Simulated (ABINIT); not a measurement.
Two runs on WO3 (Pm-3m).

```
W O
1.0
     3.80620    0.00000    0.00000
     0.00000    3.80620    0.00000
     0.00000    0.00000    3.80620
W O
1 3
Direct
  0.00000 0.00000 0.00000
  0.00000 0.00000 0.50000
  0.00000 0.50000 0.00000
  0.50000 0.00000 0.00000
```

The cell and positions are those that the Materials Project relaxed with its own functionals (PBE, PBE+U or r2SCAN), kept fixed. Spin-orbit coupling is left out unless a run names it.

The first (ABINIT, G0W0 on LDA, norm-conserving files, 4×4×4 mesh, 141 bands, screening to 125.2 eV, Godby-Needs plasmon pole) moved the gap on the mesh from 0.54 eV to 1.43 eV.

What gap does the second give (ABINIT, G0W0 on LDA, norm-conserving files, 4×4×4 mesh, 214 bands, screening to 170.3 eV, Godby-Needs plasmon pole)?

1.39 eV, that is −0.04 eV from the first. More bands and a higher cutoff deepen the correlation part, unequally for the two edges.

The 4×4×4 mesh is coarse for this cell, which bears on the long-range parts of exchange and screening.

The many-body steps are scalar-relativistic: spin-orbit coupling is not in them.

Wall times in the study that this comes from, which may hold more runs than are used here (ABINIT, LDA, WO3, 4 atoms, cutoff 36 Ha), all on 4 MPI ranks of Arm Neoverse V1, shared host:

| run | k-mesh | bands | screening cutoff | frequencies | wall time |
| --- | --- | --- | --- | --- | --- |
| SCF | 6×6×6 | – | – | – | 23 s |
| states at fixed density | 4×4×4 | 1025 | – | – | 2.8 min |
| screening | 4×4×4 | 141 | 4.6 Ha | plasmon pole | 68 s |
| G0W0 self-energy | 4×4×4 | 141 | 4.6 Ha | plasmon pole | 23 s |
| screening | 4×4×4 | 214 | 6.3 Ha | plasmon pole | 2.1 min |
| G0W0 self-energy | 4×4×4 | 214 | 6.3 Ha | plasmon pole | 57 s |

Each time is that of one step. Some steps read the files of earlier runs, which need not all be listed here.

[Paths, hosts, dates, memory and timing lines, banners, echoed tables and standing remarks are left out of the program output.]

[Logs are printed without paths, hosts, clocks, repeated set-up lines and the standing remarks that a program may print on its own settings, such as how far it seeks lower states.]

[Runs of the session that timed out or met a known fault of the program may be left out.]

[Hosts, paths, dates, database ids (printed as entryN), source tags and the programs' standing remarks are cut or masked in the printed files.]

[G0W0 gaps are taken among the corrected bands and points alone; a level outside them can change the order at an edge.]

[Where the unnamed code stands beside ABINIT at settings called matched, ABINIT's density can come from a denser mesh and the files from another edition; pairs whose starting gaps differed by over 0.03 eV were left out, so agreement reads better than it is.]
